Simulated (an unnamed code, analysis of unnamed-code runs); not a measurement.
**V_Na in NaF (Fm-3m), charge 0**

Wanted: the geometry of V_Na at charge 0 in NaF (Fm-3m), and the states that it brings. We take a cell of 54 host atoms with 1 Na taken out.

Main program and level: unnamed code; plane-wave PAW DFT, PBEsol; relaxation and single points of a defect supercell.

## 1. The starting structure

The cell holds 53 atoms: 26 Na and 27 F. Its edges and angles: a = 9.817 Å, b = 9.817 Å, c = 9.817 Å, α = 60.0°, β = 60.0°, γ = 60.0°. It derives from NaF (space group Fm-3m). Nearest the centre at fractional (0.667, 0.667, 0.333): F28 at 2.31 Å, F32 at 2.31 Å, F44 at 2.31 Å, F34 at 2.31 Å, F50 at 2.31 Å, F46 at 2.31 Å, Na35 at 3.27 Å, Na47 at 3.27 Å.

Coordinates:

```xyz
53
Lattice="0.0000 6.9417 6.9417 6.9417 0.0000 6.9417 6.9417 6.9417 0.0000" Properties=species:S:1:pos:R:3 pbc="T T T"
Na    0.0000    0.0000    0.0000
F     2.3139    2.3139    2.3139
Na    2.3139    2.3139    0.0000
F     4.6278    4.6278    2.3139
Na    4.6278    4.6278    0.0000
F     6.9417    6.9417    2.3139
Na    2.3139    0.0000    2.3139
F     4.6278    2.3139    4.6278
Na    4.6278    2.3139    2.3139
F     6.9417    4.6278    4.6278
Na    6.9417    4.6278    2.3139
F     9.2556    6.9417    4.6278
Na    4.6278    0.0000    4.6278
F     6.9417    2.3139    6.9417
Na    6.9417    2.3139    4.6278
F     9.2556    4.6278    6.9417
Na    9.2556    4.6278    4.6278
F    11.5695    6.9417    6.9417
Na    0.0000    2.3139    2.3139
F     2.3139    4.6278    4.6278
Na    2.3139    4.6278    2.3139
F     4.6278    6.9417    4.6278
Na    4.6278    6.9417    2.3139
F     6.9417    9.2556    4.6278
Na    2.3139    2.3139    4.6278
F     4.6278    4.6278    6.9417
Na    4.6278    4.6278    4.6278
F     6.9417    6.9417    6.9417
Na    6.9417    6.9417    4.6278
F     9.2556    9.2556    6.9417
Na    4.6278    2.3139    6.9417
F     6.9417    4.6278    9.2556
Na    6.9417    4.6278    6.9417
F     9.2556    6.9417    9.2556
Na    9.2556    6.9417    6.9417
F    11.5695    9.2556    9.2556
Na    0.0000    4.6278    4.6278
F     2.3139    6.9417    6.9417
Na    2.3139    6.9417    4.6278
F     4.6278    9.2556    6.9417
Na    4.6278    9.2556    4.6278
F     6.9417   11.5695    6.9417
Na    2.3139    4.6278    6.9417
F     4.6278    6.9417    9.2556
Na    4.6278    6.9417    6.9417
F     6.9417    9.2556    9.2556
Na    6.9417    9.2556    6.9417
F     9.2556   11.5695    9.2556
Na    4.6278    4.6278    9.2556
F     6.9417    6.9417   11.5695
F     9.2556    9.2556   11.5695
Na    9.2556    9.2556    9.2556
F    11.5695   11.5695   11.5695
```

Screening for the image-charge correction: ε∞ = 1.89, ε0 = 5.29, from a response run on this crystal (DFPT, PBEsol) at that run's own cell.

The cell's shortest repeat is 9.8 Å.

The total moment is held at 1 μB.

## 2. Relaxing the atoms, PBEsol

Each atom starts 0.05 Å or so off its site in a random direction: a symmetric start keeps its symmetry, and would miss off-centre moves and Jahn–Teller distortions. Forces are taken at the zone centre alone. The electron count is odd, so at least one spin is unpaired; this run locks the moment at 1 μB.

Contents of q0_M1.relax_smeared/input.yaml:

```yaml
crystal:
  lattice:
    - [0.0, 2.31390777, 2.31390777]
    - [2.31390777, 0.0, 2.31390777]
    - [2.31390777, 2.31390777, 0.0]
  atoms:
    - { symbol: Na, position: [0.0, 0.0, 0.0] }
    - { symbol: F, position: [0.5, 0.5, 0.5] }
  supercell: [3, 3, 3]
  defects: [{ vacancy: 50 }]
basis:
  ecutwfc: 420
  xc_grid: 2
hamiltonian:
  xc: pbesol
  pseudopotentials: { kind: paw, paw: { folder: soft_1 }, xc_functional: pbe }
kpoints:
  mp_grid: { grid: [1, 1, 1] }
magnetization:
  spin_polarized: true
  initial_magnetization: 1
  spin_locking: { lock_magnetization: hard }
scf:
  occupations: { method: fermi_dirac, width: 0.01 }
  max_iter: 60
output:
  forces: true
  charged_corrections: { epsilon: 1.89, static_epsilon: 5.29 }
relax:
  f_tol: 0.01
  max_steps: 80
  random_displacement: { amplitude: 0.05, seed: 9084 }
checkpoint:
  write: "../q0_M1.relax_smeared.run"
  compress: false
  write_wavefunctions: true
  write_every: 100000
```

Run with:

```sh
$ dft run input.yaml --threads 4 --pin off --max-ram 7536MiB --backend cpu --events-out ev --progress --plain --runs-dir out
```

Numbers of over 12 decimals in the logs are rounded to 6 here.

What it wrote:

```text
[... repeated set-up lines and file paths are left out, and long positions are rounded to six places ...]
Engine: dft, aarch64-unknown-linux-gnu
Pseudopotentials: kind: paw
Pseudopotential: Na, paw, valence charge 9, recommended cutoff 420 eV (normal), soft_1/Na.paw
Pseudopotential: F, paw, valence charge 7, recommended cutoff 420 eV (normal), soft_1/F.paw
Functional definition: PBEsol
  exchange = pbesol_x
  correlation = pbesol_c
Crystal: 53 atoms, lattice volume = 669.009 Å³
Basis set: ecut = 420 eV, 13107 PW (Γ), exchange–correlation on 144×144×144 points (8 copies of the dense FFT grid, shifted against one another)
Bands: 265, of which v1, the nominal top of the filled ones, is band 212 counted from 1 (211 counted from 0)
Symmetry: 1 space group operations
k-points: 1
Non-local potential: Na, projectors of the file, l = 0: 3, l = 1: 2, l = 2: 1
Non-local potential: F, projectors of the file, l = 0: 2, l = 1: 2, l = 2: 1
PAW form: soft (Blöchl's): semilocal exchange-correlation on the pseudo side does not see the compensation charge
PAW frozen core: Na, regenerated for the run's functional, and the local potential with it (the file was generated under x = pbe(κ = 0.804, μ = 0.219515), c = pbe(β = 0.066725))
PAW frozen core: F, regenerated for the run's functional, and the local potential with it (the file was generated under x = pbe(κ = 0.804, μ = 0.219515), c = pbe(β = 0.066725))
PAW one-centre angular grid: Na, 110 points (default); XC on 64 Gauss nodes
PAW one-centre angular grid: F, 110 points (default); XC on 64 Gauss nodes
Initial density: superposition of atomic densities (chi_scale 0.1, normalization cell, long waves kept (reshape's long-wave potential 0.38 eV rms))
Starting moments: Σ|m| = 1 μB on 53 of 53 sites
Initial wavefunctions: pseudopotential atomic-orbital guess
Functional: x = pbesol(κ = 0.804, μ = 0.123457), c = pbesol(β = 0.046)
SCF iter   1: F=—  HF=-60122.097909 eV  |F-HF|=—  |Δ(HF+E_count)|=         —  Δρ=1.08e-1 (↑1.02e-1 ↓1.08e-1)  dr2=2.15e2  dr2_m=4.79e-1  M=1.000 μB ∫|m|=1.080 μB  β_m=0.30  ethr=3.10e-3  ⟨swp⟩=6.0  Hψ=1936  notcnv=0
preconditioner: auto → Resta (q_TF=auto, 2.528 Å⁻¹)  ε∞=3.1  [insulator: Δε(μ)=0.089 eV  Ē_g=14.559 eV  σ=0.010 eV  W_gap=0.98  n_scr=168 (ndim 8)  ℏωp=21.1 eV  f_vac=0.009  D(μ)=2.43/eV (n_scr^D=8)  ε∞_Penn≈3.1]
spin=Collinear: Resta preconditioning applied to the charge; magnetization (m = ρ↑ − ρ↓) channel mixes plain (no charge-response kernel on spin).
SCF iter   2: F=—  HF=-60064.620225 eV  |F-HF|=—  |Δ(HF+E_count)|=    5.75e1  Δρ=4.76e-2 (↑4.03e-2 ↓4.76e-2)  dr2=4.34e1  dr2_m=6.24e-1  M=1.000 μB ∫|m|=1.090 μB  β_m=0.38  ethr=3.10e-3  ⟨swp⟩=3.0  Hψ=1027  notcnv=0  defer=88
SCF iter   3: F=—  HF=-60052.180973 eV  |F-HF|=—  |Δ(HF+E_count)|=    1.24e1  Δρ=3.59e-2 (↑1.84e-2 ↓3.59e-2)  dr2=1.65e1  dr2_m=1.06e0  M=1.000 μB ∫|m|=1.122 μB  β_m=0.41  ethr=3.10e-3  ⟨swp⟩=3.0  Hψ=1016  notcnv=0  defer=88
SCF iter   4: F=—  HF=-60049.893849 eV  |F-HF|=—  |Δ(HF+E_count)|=    2.29e0  Δρ=3.26e-2 (↑1.10e-2 ↓3.26e-2)  dr2=1.04e1  dr2_m=1.30e0  M=1.000 μB ∫|m|=1.137 μB  β_m=0.45  ethr=3.10e-3  ⟨swp⟩=2.5  Hψ=846  notcnv=0  defer=88
SCF iter   5: F=—  HF=-60049.758202 eV  |F-HF|=—  |Δ(HF+E_count)|=   1.36e-1  Δρ=3.30e-2 (↑1.01e-2 ↓3.30e-2)  dr2=9.67e0  dr2_m=1.10e0  M=1.000 μB ∫|m|=1.134 μB  β_m=0.37  ethr=2.46e-3  ⟨swp⟩=2.5  Hψ=924  notcnv=0  defer=88
SCF iter   6: F=—  HF=-60048.836109 eV  |F-HF|=—  |Δ(HF+E_count)|=   9.22e-1  Δρ=2.63e-2 (↑4.59e-3 ↓2.63e-2)  dr2=5.02e0  dr2_m=9.61e-1  M=1.000 μB ∫|m|=1.146 μB  β_m=0.38  ethr=2.29e-3  ⟨swp⟩=2.0  Hψ=1000  notcnv=0  defer=88
SCF iter   7: F=—  HF=-60048.536777 eV  |F-HF|=—  |Δ(HF+E_count)|=   2.99e-1  Δρ=2.75e-2 (↑3.88e-3 ↓2.75e-2)  dr2=5.34e0  dr2_m=1.15e0  M=1.000 μB ∫|m|=1.132 μB  β_m=0.69  ethr=1.19e-3  ⟨swp⟩=2.0  Hψ=624  notcnv=0  defer=88
SCF iter   8: F=—  HF=-60048.902120 eV  |F-HF|=—  |Δ(HF+E_count)|=   3.65e-1  Δρ=3.11e-2 (↑5.88e-3 ↓3.11e-2)  dr2=7.54e0  dr2_m=1.24e0  M=1.000 μB ∫|m|=1.148 μB  β_m=0.51  ethr=1.19e-3  ⟨swp⟩=3.0  Hψ=848  notcnv=0  defer=88
SCF iter   9: F=—  HF=-60048.581918 eV  |F-HF|=—  |Δ(HF+E_count)|=   3.20e-1  Δρ=2.29e-2 (↑1.51e-3 ↓2.29e-2)  dr2=3.55e0  dr2_m=7.93e-1  M=1.000 μB ∫|m|=1.146 μB  β_m=0.56  ethr=1.19e-3  ⟨swp⟩=2.0  Hψ=708  notcnv=0  defer=88
SCF iter  10: F=—  HF=-60048.540750 eV  |F-HF|=—  |Δ(HF+E_count)|=   4.12e-2  Δρ=2.43e-2 (↑2.27e-3 ↓2.43e-2)  dr2=4.32e0  dr2_m=8.38e-1  M=1.000 μB ∫|m|=1.132 μB  β_m=0.39  ethr=8.39e-4  ⟨swp⟩=3.0  Hψ=507  notcnv=0  defer=88
SCF iter  11: F=—  HF=-60048.467880 eV  |F-HF|=—  |Δ(HF+E_count)|=   7.29e-2  Δρ=2.21e-2 (↑9.82e-4 ↓2.21e-2)  dr2=3.39e0  dr2_m=7.24e-1  M=1.000 μB ∫|m|=1.125 μB  β_m=0.38  ethr=8.39e-4  ⟨swp⟩=1.5  Hψ=450  notcnv=0  defer=88
SCF iter  12: F=—  HF=-60048.407690 eV  |F-HF|=—  |Δ(HF+E_count)|=   6.02e-2  Δρ=1.92e-2 (↑9.24e-4 ↓1.92e-2)  dr2=2.61e0  dr2_m=5.71e-1  M=1.000 μB ∫|m|=1.113 μB  β_m=0.29  ethr=8.01e-4  ⟨swp⟩=2.5  Hψ=537  notcnv=0  defer=88
SCF iter  13: F=—  HF=-60048.504780 eV  |F-HF|=—  |Δ(HF+E_count)|=   9.71e-2  Δρ=2.35e-2 (↑8.51e-4 ↓2.35e-2)  dr2=3.78e0  dr2_m=8.19e-1  M=1.000 μB ∫|m|=1.136 μB  β_m=0.25  ethr=6.18e-4  ⟨swp⟩=3.0  Hψ=457  notcnv=0  defer=88
SCF iter  14: F=—  HF=-60048.415990 eV  |F-HF|=—  |Δ(HF+E_count)|=   8.88e-2  Δρ=2.12e-2 (↑6.80e-4 ↓2.12e-2)  dr2=3.09e0  dr2_m=6.73e-1  M=1.000 μB ∫|m|=1.125 μB  β_m=0.54  ethr=6.18e-4  ⟨swp⟩=1.0  Hψ=526  notcnv=0  defer=88
SCF iter  15: F=—  HF=-60048.345112 eV  |F-HF|=—  |Δ(HF+E_count)|=   7.09e-2  Δρ=9.55e-3 (↑4.89e-4 ↓9.55e-3)  dr2=5.84e-1  dr2_m=1.39e-1  M=1.000 μB ∫|m|=1.074 μB  β_m=0.48  ethr=6.18e-4  ⟨swp⟩=1.5  Hψ=446  notcnv=0  defer=88
SCF iter  16: F=—  HF=-60048.354981 eV  |F-HF|=—  |Δ(HF+E_count)|=   9.87e-3  Δρ=1.32e-2 (↑9.49e-4 ↓1.32e-2)  dr2=1.24e0  dr2_m=2.58e-1  M=1.000 μB ∫|m|=1.094 μB  β_m=0.38  ethr=1.38e-4  ⟨swp⟩=2.5  Hψ=546  notcnv=0  defer=88
SCF iter  17: F=—  HF=-60048.332156 eV  |F-HF|=—  |Δ(HF+E_count)|=   2.28e-2  Δρ=8.08e-3 (↑3.30e-4 ↓8.08e-3)  dr2=4.76e-1  dr2_m=1.00e-1  M=1.000 μB ∫|m|=1.071 μB  β_m=0.28  ethr=1.38e-4  ⟨swp⟩=3.0  Hψ=464  notcnv=0  defer=88
SCF iter  18: F=—  HF=-60048.338590 eV  |F-HF|=—  |Δ(HF+E_count)|=   6.43e-3  Δρ=1.36e-2 (↑2.86e-4 ↓1.36e-2)  dr2=1.29e0  dr2_m=2.83e-1  M=1.000 μB ∫|m|=1.084 μB  β_m=0.24  ethr=1.12e-4  ⟨swp⟩=2.5  Hψ=546  notcnv=0  defer=88  recentre
SCF iter  19: F=—  HF=-60048.326155 eV  |F-HF|=—  |Δ(HF+E_count)|=   1.24e-2  Δρ=6.19e-3 (↑2.39e-4 ↓6.19e-3)  dr2=2.67e-1  dr2_m=5.81e-2  M=1.000 μB ∫|m|=1.062 μB  β_m=0.16  ethr=1.12e-4  ⟨swp⟩=2.0  Hψ=448  notcnv=0  defer=88
[...]
SCF iter   5: F=—  HF=-60048.839243 eV  |F-HF|=—  |Δ(HF+E_count)|=   1.80e-5  Δρ=1.23e-3 (↑2.38e-4 ↓1.23e-3)  dr2=1.27e-2  dr2_m=2.15e-3  M=1.000 μB ∫|m|=1.054 μB  β_m=0.11  ethr=1.52e-6  ⟨swp⟩=1.0  Hψ=442  notcnv=0  defer=88
SCF iter   6: F=—  HF=-60048.838868 eV  |F-HF|=—  |Δ(HF+E_count)|=   3.75e-4  Δρ=3.63e-4 (↑1.95e-4 ↓3.63e-4)  dr2=1.32e-3  dr2_m=1.36e-4  M=1.000 μB ∫|m|=1.053 μB  β_m=0.13  ethr=1.52e-6  ⟨swp⟩=1.0  Hψ=442  notcnv=0  defer=88
SCF iter   7: F=—  HF=-60048.838717 eV  |F-HF|=—  |Δ(HF+E_count)|=   1.51e-4  Δρ=4.92e-4 (↑1.15e-4 ↓4.92e-4)  dr2=1.91e-3  dr2_m=3.18e-4  M=1.000 μB ∫|m|=1.054 μB  β_m=0.11  ethr=3.13e-7  ⟨swp⟩=1.5  Hψ=482  notcnv=0  defer=88
SCF iter   8: F=—  HF=-60048.838616 eV  |F-HF|=—  |Δ(HF+E_count)|=   1.01e-4  Δρ=3.54e-4 (↑4.99e-5 ↓3.54e-4)  dr2=9.77e-4  dr2_m=1.73e-4  M=1.000 μB ∫|m|=1.054 μB  β_m=0.10  ethr=3.13e-7  ⟨swp⟩=1.0  Hψ=442  notcnv=0  defer=88
SCF iter   9: F=—  HF=-60048.838556 eV  |F-HF|=—  |Δ(HF+E_count)|=   6.01e-5  Δρ=1.62e-4 (↑4.28e-5 ↓1.62e-4)  dr2=1.76e-4  dr2_m=3.82e-5  M=1.000 μB ∫|m|=1.054 μB  β_m=0.12  ethr=2.31e-7  ⟨swp⟩=1.0  Hψ=442  notcnv=0  defer=88
SCF iter  10: F=—  HF=-60048.838546 eV  |F-HF|=—  |Δ(HF+E_count)|=   9.85e-6  Δρ=1.00e-4 (↑3.85e-5 ↓1.00e-4)  dr2=3.69e-5  dr2_m=1.87e-5  M=1.000 μB ∫|m|=1.054 μB  β_m=0.30  ethr=4.16e-8  ⟨swp⟩=1.0  Hψ=442  notcnv=0  defer=88
SCF iter  11: F=—  HF=-60048.839645 eV  |F-HF|=—  |Δ(HF+E_count)|=   1.10e-3  Δρ=8.97e-5 (↑2.77e-5 ↓8.97e-5)  dr2=4.36e-5  dr2_m=1.37e-5  M=1.000 μB ∫|m|=1.054 μB  β_m=0.40  ethr=8.73e-9  ⟨swp⟩=1.0  Hψ=442  notcnv=0  defer=88
SCF iter  12: F=—  HF=-60048.839647 eV  |F-HF|=—  |Δ(HF+E_count)|=   1.97e-6  Δρ=7.54e-5 (↑1.55e-5 ↓7.54e-5)  dr2=4.59e-5  dr2_m=7.25e-6  M=1.000 μB ∫|m|=1.054 μB  β_m=0.31  ethr=8.73e-9  ⟨swp⟩=2.5  Hψ=622  notcnv=0  defer=88
SCF iter  13: F=—  HF=-60048.839645 eV  |F-HF|=—  |Δ(HF+E_count)|=   1.89e-6  Δρ=4.44e-5 (↑6.06e-6 ↓4.44e-5)  dr2=1.29e-5  dr2_m=3.30e-6  M=1.000 μB ∫|m|=1.054 μB  β_m=0.25  ethr=8.73e-9  ⟨swp⟩=2.0  Hψ=484  notcnv=0  defer=88
SCF iter  14: F=—  HF=-60048.839646 eV  |F-HF|=—  |Δ(HF+E_count)|=   7.48e-7  Δρ=7.99e-5 (↑5.19e-6 ↓7.99e-5)  dr2=5.21e-5  dr2_m=9.36e-6  M=1.000 μB ∫|m|=1.054 μB  β_m=0.15  ethr=3.05e-9  ⟨swp⟩=1.5  Hψ=485  notcnv=0  defer=88  recentre
SCF iter  15: F=—  HF=-60048.839645 eV  |F-HF|=—  |Δ(HF+E_count)|=   1.00e-6  Δρ=1.11e-5 (↑4.89e-6 ↓1.11e-5)  dr2=9.50e-7  dr2_m=2.48e-7  M=1.000 μB ∫|m|=1.054 μB  β_m=0.21  ethr=3.05e-9  ⟨swp⟩=1.0  Hψ=442  notcnv=0  defer=88
SCF iter  16: F=—  HF=-60048.839645 eV  |F-HF|=—  |Δ(HF+E_count)|=   6.15e-8  Δρ=1.46e-5 (↑4.27e-6 ↓1.46e-5)  dr2=1.55e-6  dr2_m=2.39e-7  M=1.000 μB ∫|m|=1.054 μB  β_m=0.21  ethr=2.25e-10  ⟨swp⟩=1.5  Hψ=486  notcnv=0  defer=88
SCF iter  17: F=—  HF=-60048.839645 eV  |F-HF|=—  |Δ(HF+E_count)|=   3.23e-8  Δρ=9.36e-6 (↑2.66e-6 ↓9.36e-6)  dr2=6.61e-7  dr2_m=1.61e-7  M=1.000 μB ∫|m|=1.054 μB  β_m=0.21  ethr=2.25e-10  ⟨swp⟩=1.5  Hψ=483  notcnv=0  defer=88
SCF iter  18: F=—  HF=-60048.839645 eV  |F-HF|=—  |Δ(HF+E_count)|=   1.75e-8  Δρ=9.46e-6 (↑1.93e-6 ↓9.46e-6)  dr2=7.24e-7  dr2_m=1.46e-7  M=1.000 μB ∫|m|=1.054 μB  β_m=0.17  ethr=1.56e-10  ⟨swp⟩=1.0  Hψ=442  notcnv=0  defer=88
SCF iter  19: F=-60048.839645 eV  HF=-60048.839645 eV  |F-HF|=3.23e-8  |Δ(HF+E_count)|=   6.43e-9  Δρ=2.77e-6 (↑7.78e-7 ↓2.77e-6)  dr2=5.10e-8  dr2_m=1.14e-8  M=1.000 μB ∫|m|=1.054 μB  ethr=2.36e-11  ⟨swp⟩=2.0  Hψ=1106  notcnv=0
SCF 4 converged in 19 iterations: F = -60048.839645 eV  dr2 = 5.10e-8
relax step   4: F+E_penalty+E_count = -60048.83964516 eV  Δ(F+E_penalty+E_count) = -8.513e-4 eV  max|allowed force component| = 2.309e-3 eV/Å  Δτ_max = 0.0062 Å  (19 SCF iters, accepted)
NSCF: frozen V_eff on 1 k-points
the band table was solved once a step of the walk had ended and its energy, with any forces and stress, was formed, with the checks that follow a solve (2014 applications of the Hamiltonian). They found nothing against the state; [...]
SCF converged after 19 iterations
Stability checked in part: among states of this total moment the steps that led to this state did not find it unstable. No probe was made; neither looks for a lower state of another moment (fixed_total_moment; see scf.lower_state_search)
Magnetization: 1.0000 μB (212.0000 up, 211.0000 down)
Absolute magnetization: 1.0538 μB (∫|ρ↑−ρ↓|, with the PAW one-centre terms)
Spin contamination: 0.0004 ħ² per cell (⟨S²⟩ above its minimum at these occupations)
Per-site moments (μB) at R_I (Å): [(7.57092999075381e-5, 0.907894), (0.027343, 0.954584), (-0.000117567, 0.953752), [... 50 left out ...]
Free energy (F): -60048.839645 eV
Harris-Foulkes:  -60048.839645 eV  (|F-HF|=3.23e-8)
Internal energy: -60048.816542 eV  (E = F + TS)
E sigma→0 (E₀):  -60048.828093 eV
Entropy (-TS):   -0.023103 eV (-0.436 meV/atom)
Fermi energy:    0.643602 (↑ 3.730856, ↓ 0.643602) eV
--- Per-component energies (eV) ---
  E_band       = -6232.001461
  E_kinetic    = 8306.838632
  E_local      = -49658.218795  (includes V_loc(G=0)·N_el)
  E_nonlocal   = 9614.808742
  E_hartree    = 16947.612792
  E_xc         = -3021.378334
  E_vxc        = -3902.033078  (∫ρ·V_xc dr)
  E_paw        = -12713.064692  (= ΣΔE_a)
  E_vpaw       = -4488.646667  (= ΣTr[D̂ρ^β])
  E_aug_tail   = 0.020123  (compensation charges beyond the density's cutoff)
  E_ewald      = -29528.003001
  E_core_change = 2.567991  (= ΣΔE_core)
  E_smearing   = -0.023103  (= −TS)
  E_closure    = -0.000000  (closes the sum)
  Σ components = -60048.839645   (vs F -60048.839645, Δ=0.00e0)
--- Forces (eV/Å), atoms counted from 1 ---
  atom   1  Na     0.00006077     0.00122858    -0.00108993
  atom   2  F     -0.00025823    -0.00039010     0.00031458
  [... 25 atoms left out ...]
  atom  28  F     -0.00051403     0.00055956     0.00046781
  [... 3 atoms left out ...]
  atom  32  F      0.00010072     0.00035923     0.00038022
  atom  33  Na     0.00032291     0.00004276     0.00068294
  atom  34  F     -0.00084603     0.00027807     0.00033588
  atom  35  Na    -0.00083747    -0.00013403    -0.00062249
  [... 8 atoms left out ...]
  atom  44  F      0.00005007    -0.00052079    -0.00056433
  [... 1 atom left out ...]
  atom  46  F      0.00078543    -0.00084202    -0.00072250
  atom  47  Na     0.00023284    -0.00044445     0.00166186
  [... 2 atoms left out ...]
  atom  50  F     -0.00017139    -0.00069730    -0.00031986
  [... 1 atom left out ...]
  atom  52  Na    -0.00230828     0.00026186    -0.00015276
  [... 1 atom left out ...]
  max |Σ_I F_I| component: 6.83e-5 eV/Å
--- Band table (eV) ---
  k-point 0 ↑: bands = ["-46.1426", "-46.1418", "-46.1379", "-46.1375", [... 257 left out ...] "14.7770", "14.8243", "14.8244", "14.8244"]
  k-point 0 ↓: bands = ["-46.1427", "-46.1419", "-46.1380", "-46.1376", [... 257 left out ...] "14.7764", "14.8233", "14.8234", "14.8234"]
--- Relaxed structure (4 steps of the walk, 4 accepted, 0 SCFs on fresh bases) ---
  F+E_penalty+E_count = -60048.83964516 eV   max|allowed force component| = 2.309e-3 eV/Å
  atoms:
    - { symbol: Na, position: [0.002862, 0.002791, -0.002960] }
    - { symbol: F, position: [0.167077, 0.166931, 0.166216] }
    [... 25 atoms left out ...]
    - { symbol: F, position: [0.489775, 0.489699, 0.510135] }
    [... 3 atoms left out ...]
    - { symbol: F, position: [0.489799, 0.844218, 0.155590] }
    - { symbol: Na, position: [0.339113, 0.666931, 0.332874] }
    - { symbol: F, position: [0.489770, 0.844241, 0.510198] }
    - { symbol: Na, position: [0.339145, 0.666979, 0.660804] }
    [... 8 atoms left out ...]
    - { symbol: F, position: [0.844407, 0.489661, 0.155574] }
    [... 1 atom left out ...]
    - { symbol: F, position: [0.844382, 0.489643, 0.510151] }
    - { symbol: Na, position: [0.667050, 0.338980, 0.660832] }
    [... 2 atoms left out ...]
    - { symbol: F, position: [0.844327, 0.844266, 0.155598] }
    [... 1 atom left out ...]
    - { symbol: Na, position: [0.667035, 0.666981, 0.660867] }
    [... 1 atom left out ...]
```

Run time: 86 s. Hardware: 4 threads of Arm Neoverse V1, shared host; peak memory 1.4 GiB.

Relaxation path:

```tsv
step	energy less that of the first step (eV)	largest force component (eV/Å)
1	0.0000	0.5468
2	-0.3403	0.2983
3	-0.5151	0.0209
4	-0.5160	0.0023
```

The atoms that moved most (Å, from the sites as typed, ahead of the random displacement, the mean shift of all atoms taken out):

```tsv
atom	dx	dy	dz	length
F34	0.148	0.000	0.000	0.148
F44	-0.148	0.000	0.000	0.148
F46	0.000	0.148	0.000	0.148
F50	0.000	0.000	0.147	0.147
F32	0.000	-0.147	0.000	0.147
F28	0.000	0.000	-0.147	0.147
Na21	-0.038	0.038	0.000	0.053
Na15	0.000	-0.038	-0.038	0.053
```

The largest force component ends at 0.0023 eV/Å, within the tolerance of 0.01 eV/Å. The energy fell by 0.52 eV, counted from the randomly displaced start.

Neighbours of the ideal centre at the end:

```tsv
atom	distance (Å)
F28	2.456
F34	2.460
F46	2.461
F32	2.462
F44	2.463
F50	2.466
Na35	3.215
Na47	3.216
Na33	3.217
Na45	3.217
Na21	3.218
Na52	3.219
Na49	3.220
Na9	3.220
Na39	3.222
Na15	3.222
```

(Part 1 of 2 ends here.)

[Logs are printed without paths, hosts, clocks, repeated set-up lines and the standing remarks that a program may print on its own settings, such as how far it seeks lower states.]

[Hosts, paths, dates, database ids (printed as entryN), source tags and the programs' standing remarks are cut or masked in the printed files.]

[A defect's name tells the site on which it was built; relaxed atoms can leave that site.]

[For some hosts the program warned that the k-mesh of the response run may be too coarse for force constants and the static dielectric constant; such warnings are not shown here.]
